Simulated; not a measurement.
# G0W0 on several functionals: Bi2Te3 (Tellurobismuthite), part 2 of 2

Aim: G0W0 for Bi2Te3 (Tellurobismuthite) on several starting functionals, at one mesh, band count and screening cutoff.

G0W0 on several functionals, plane waves, PAW. Known limits of the many-body steps: not at the basis limit; model gap, bands may invert with spin-orbit coupling; mesh may overstate the screening; no spin-orbit coupling.

So far. Step 2 (G0W0 on PBE): The gap on the mesh goes from 0.30 eV to 0.52 eV, a correction of +0.22 eV. Between the two edge states, bare exchange in place of the xc potential would open the gap by 3.07 eV, and correlation takes back 2.84 eV.

In doubt: masses and optical values from hybrid runs of this build are listed as unsure (step 4), which bears on the screening that GW takes from such a start.

## 3. G0W0 on r2SCAN

The same correction from a different start measures what one shot leaves open.

This step: G0W0 on r2SCAN, plane waves, PAW.

Input file input.yaml:

```yaml
crystal:
  lattice:
    - [2.193, 1.2661291403, 10.1656666667]
    - [-2.193, 1.2661291403, 10.1656666667]
    - [0.0, -2.5322582807, 10.1656666667]
  atoms:
    - { symbol: Bi, position: [0.4, 0.4, 0.4] }
    - { symbol: Bi, position: [0.6, 0.6, 0.6] }
    - { symbol: Te, position: [0.0, 0.0, 0.0] }
    - { symbol: Te, position: [0.2095, 0.2095, 0.2095] }
    - { symbol: Te, position: [0.7905, 0.7905, 0.7905] }
kpoints:
  mp_grid: { grid: [4, 4, 4] }
hamiltonian:
  xc: r2scan
scf:
  occupations: { method: fixed }
gw:
  n_empty_bands: 1087
  ecut_chi: 200.0
  qp_bands: [v2, c2]
  qp_kpoints: band_edges
  screening: { model: contour_deformation }
```

Run with:

```bash
dft run input.yaml --threads 3 --pin off --max-ram 92160MiB --backend cuda --events-out ev --progress --plain --runs-dir out --devices 1 --max-vram 13GiB  # rebuilt from the run's record
```

Numbers of over 12 decimals in the logs are rounded to 6 here.

The log of the run:

```text
GPUs: using 1 of 1 available (devices: 1).
[...]
GPU FFT provider: cuFFT
GPU libraries: cuBLAS 13.8.2, cuFFT 12.4.0, cuSOLVER 12.3.4
Crystal: 5 atoms, lattice volume = 169.357 Å³
Basis set: ecut = 500 eV, 4261 PW (Γ), exchange–correlation on 320×320×320 points (64 copies of the dense FFT grid, shifted against one another)
Bands: 47, of which v1, the nominal top of the filled ones, is band 39 counted from 1 (38 counted from 0)
Symmetry: 12 space group operations
[...]
k-points: 13 of 64
[...]
GPU buffer pool allocated for 512000 grid points (all kernels)
[...]
SCF iter   1: F=—  HF=-45807.835129 eV  |F-HF|=—  |Δ(HF+E_count)|=         —  Δρ=3.22e-3  dr2=2.16e-2  dr2_τ=4.98e-3  ethr=1.77e-3  ⟨swp⟩=5.0  Hψ=2142  notcnv=0  defer=72
[...]
SCF iter   7: F=-45807.852823 eV  HF=-45807.852823 eV  |F-HF|=4.17e-9  |Δ(HF+E_count)|=   2.97e-7  Δρ=5.25e-6  dr2=4.02e-8  dr2_τ=8.35e-10  ethr=1.28e-10  ⟨swp⟩=10.4  Hψ=2911  notcnv=0
SCF 1 converged in 7 iterations: F = -45807.852823 eV  dr2 = 4.02e-8
[...]
NSCF: frozen V_eff on 13 k-points
[...]
G₀W₀ screening: q 1/13
[... further progress lines ...]
[...]
SCF converged after 7 iterations
Free energy (F): -45807.852823 eV
[...]
Internal energy: -45807.852823 eV  (E = F + TS)
E sigma→0 (E₀):  -45807.852823 eV
Fermi energy:    9.224438 eV
[...]
--- Band table (eV; the first three rows and the last of 13) ---
  k-point 0: bands = [... 35 lower, 7.3444, 8.2175, 8.2175, 9.2244, 9.7473, 9.9144, 9.9144, 11.3625, ... 4 higher]
  k-point 1: bands = [... 35 lower, 7.1370, 8.0925, 8.2605, 8.5563, 10.4001, 10.7599, 10.7865, 11.8703, ... 4 higher]
  k-point 2: bands = [... 35 lower, 6.1104, 6.6876, 8.1640, 8.6636, 9.9819, 10.3511, 12.1486, 12.2245, ... 4 higher]
  k-point 12: bands = [... 35 lower, 7.6763, 7.9186, 7.9186, 8.8268, 10.2149, 10.4035, 10.4035, 10.9517, ... 4 higher]
[...]
bands read: the sum over 1126 bands ends inside a degenerate multiplet in 1 slot, whose members it reads at an even weight; the widest, k=0: bands 1126 to 1127 (counted from 1) at 1/2 each
[...]
0    38      8.2175   -15.3899     0.9695   -14.0995  0.7452     7.8937     7.8967  root
     0    39      9.2244   -14.8237    -0.0148   -14.4711  0.7582     8.8544     8.8571  root
     0    40      9.7473    -9.8455    -3.1911   -12.7586  0.7745     9.4704     9.4694  root
     0    41      9.9144   -10.0064    -3.0845   -12.9421  0.7649     9.7659     9.7656  root
     2    38      8.1640   -15.3579     0.9669   -14.0693  0.7454     7.8395     7.8423  root
     2    39      8.6636   -14.8751     0.3102   -14.2046  0.7558     8.3002     8.3033  root
     2    40      9.9819    -9.7425    -3.1888   -12.6942  0.7732     9.7456     9.7447  root
     2    41     10.3511    -9.9632    -3.1570   -12.9658  0.7636    10.1971    10.1967  root
[...]
12    38      7.9186   -15.3529     1.1806   -13.8689  0.7375     7.6112     7.6152  root
    12    39      8.8268   -14.8650     0.2284   -14.2763  0.7552     8.4624     8.4666  root
    12    40     10.2149    -9.9540    -3.3486   -13.0650  0.7594     9.9785     9.9773  root
    12    41     10.4035   -10.1964    -3.3050   -13.3539  0.7534    10.2565    10.2559  root
```

Wall time 2.6 min (1 × NVIDIA H100 80GB HBM3 (shared by 6 runs) with 3 threads of AMD EPYC 7R13 (Zen 3), shared host); peak memory 6.1 GiB.

Numbers from this step:

```yaml
bands_summed: 1126
rpa_eps_infinity_on_this_mesh_eigenvalues: 30.37, 39.38, 39.38
plane_waves_in_the_screening_matrix: 1073
q_points_in_the_mesh: 64
g0w0_gap_on_the_mesh: 0.6123 eV
k_of_the_valence_top: 0, 0, 0
k_of_the_conduction_bottom: 0, 0, 0
starting_gap_on_the_mesh: 0.5229 eV
z_at_the_valence_top: 0.7582
z_at_the_conduction_bottom: 0.7745
least_direct_g0w0_gap_on_the_computed_points: 0.6123 eV
```

Against the run with 4×4×4 mesh, 1087 empty bands, screening to 200 eV on PBE, the gap moves by +0.09 eV, while the start moved by +0.23 eV.

## 4. G0W0 on HSE06

This step: G0W0 on HSE06, plane waves, PAW.

Edit input.yaml of step 3 so:

```diff
@@ -14,3 +14,3 @@
 hamiltonian:
-  xc: r2scan
+  xc: hse06
 scf:
```

The log of the run:

```text
GPUs: using 1 of 1 available (devices: 1).
[...]
davidson cushion auto → on  (no smearing: the cushion is to keep the highest requested band from converging to the state above it; pin scf.eigensolver.cushion to override)
[...]
GPU FFT provider: cuFFT
GPU libraries: cuBLAS 13.8.2, cuFFT 12.4.0, cuSOLVER 12.3.4
Crystal: 5 atoms, lattice volume = 169.357 Å³
Basis set: ecut = 420 eV, 3345 PW (Γ)
[...]
2    40      9.9884    -9.5735    -3.2037   -12.5159  0.7858     9.7279     9.7271  root
     2    41     10.4451    -9.7665    -3.1759   -12.6979  0.7769    10.2014    10.2006  root
[...]
12    38      7.7182   -15.3130     1.1064   -14.0231  0.7527     7.5339     7.5347  root
    12    39      8.6462   -14.8217     0.1922   -14.3728  0.7689     8.3881     8.3894  root
    12    40     10.2365    -9.7995    -3.3661   -12.8960  0.7731     9.9684     9.9670  root
    12    41     10.5176   -10.0140    -3.3219   -13.0858  0.7676    10.2688    10.2675  root
[key lines of the parts left out:]
Free energy (F): -45754.817588 eV
Fermi energy:    9.072584 eV
```

Run time: 5.3 min. Hardware: 1 × NVIDIA H100 80GB HBM3 (shared by 6 runs) with 3 threads; peak memory 5.2 GiB; 7.2 min of CPU time.

Numbers from this step:

| Property | Result |
| --- | --- |
| bands summed | 1126 |
| RPA ε∞ on this mesh (eigenvalues) | 25.73, 29.81, 29.81 |
| plane waves in the screening matrix | 1073 |
| G0W0 gap on the mesh | 0.6575 eV |
| k of the valence top | 0, 0, 0 |
| k of the conduction bottom | 0, 0, 0 |
| starting gap on the mesh | 0.6414 eV |
| least direct G0W0 gap on the computed points | 0.6575 eV |

Against the run with 4×4×4 mesh, 1087 empty bands, screening to 200 eV on r2SCAN, the gap moves by +0.05 eV, while the start moved by +0.12 eV.

## 5. The starts together

All on the 4×4×4 mesh with 1087 empty bands and screening to 200 eV. Times are wall times on 1 × NVIDIA H100 80GB HBM3 (shared by 6 runs) with 3 threads of AMD EPYC 7R13 (Zen 3), shared host, good to a factor of about two.

```
 start  starting gap (eV)  shift (eV)  G0W0 gap (eV)  RPA ε∞ (harmonic mean)  Z (valence, conduction)     time
   PBE               0.30       +0.22           0.52                   49.51               0.75, 0.77  2.2 min
r2SCAN               0.52       +0.09           0.61                   35.84               0.76, 0.77  2.6 min
 HSE06               0.64       +0.02           0.66                   28.32               0.77, 0.79  5.3 min
```

The parts of the quasiparticle energy at the two band edges (eV; QP = start + Σx + Σc − Vxc):

```
   run               edge  start      Σx     Σc     Vxc     Z    QP
   PBE        valence top   9.31  -14.61  -0.19  -14.34  0.75  8.86
   PBE  conduction bottom   9.61  -10.04  -3.03  -12.84  0.77  9.38
r2SCAN        valence top   9.22  -14.82  -0.01  -14.47  0.76  8.86
r2SCAN  conduction bottom   9.75   -9.85  -3.19  -12.76  0.77  9.47
 HSE06        valence top   9.07  -14.79  -0.04  -14.54  0.77  8.79
 HSE06  conduction bottom   9.71   -9.69  -3.22  -12.64  0.79  9.45
```

For a hybrid start, Vxc holds its share of exact exchange.

## 6. What came out

- G0W0@PBE: 0.52 eV (start 0.30 eV)
- G0W0@r2SCAN: 0.61 eV (start 0.52 eV)
- G0W0@HSE06: 0.66 eV (start 0.64 eV)
- known limits: not at the basis limit; model gap, bands may invert with spin-orbit coupling; mesh may overstate the screening; no spin-orbit coupling

The starting gaps span 0.34 eV and the G0W0 gaps 0.14 eV. Between PBE and HSE06, 0.14 eV of the 0.34 eV survives, 39 %. The smallest correction, +0.02 eV, is on HSE06, the start nearest to reproducing itself, though another is as near within the errors. Bands and cutoff are finite, so the gap is not at the basis limit. The miss can reach some tenths of an eV and take either sign; the mesh is an error of its own. Where an edge is built on 6p states of lead, bismuth or thallium, scalar-relativistic gaps usually stand too wide, by a few tenths to over one eV. With atoms this heavy and so narrow a gap, spin-orbit coupling can invert the bands. These scalar-relativistic gaps are then model values, not to be set against experiment, and a spin-orbit change taken from DFT can't simply be added. The RPA ε∞ on this mesh reaches over 25; with a narrow direct gap a coarse mesh can overstate it, and the correction is then too small.

[Paths, hosts, dates, memory and timing lines, banners, echoed tables and standing remarks are left out of the program output.]

[Logs are printed without paths, hosts, clocks, repeated set-up lines and the standing remarks that a program may print on its own settings, such as how far it seeks lower states.]

[Runs of the session that timed out or met a known fault of the program may be left out.]

[Cells called generated may have been cut or substituted from an entry of the Crystallography Open Database or the Materials Project.]

[Hosts, paths, dates, database ids (printed as entryN), source tags and the programs' standing remarks are cut or masked in the printed files.]
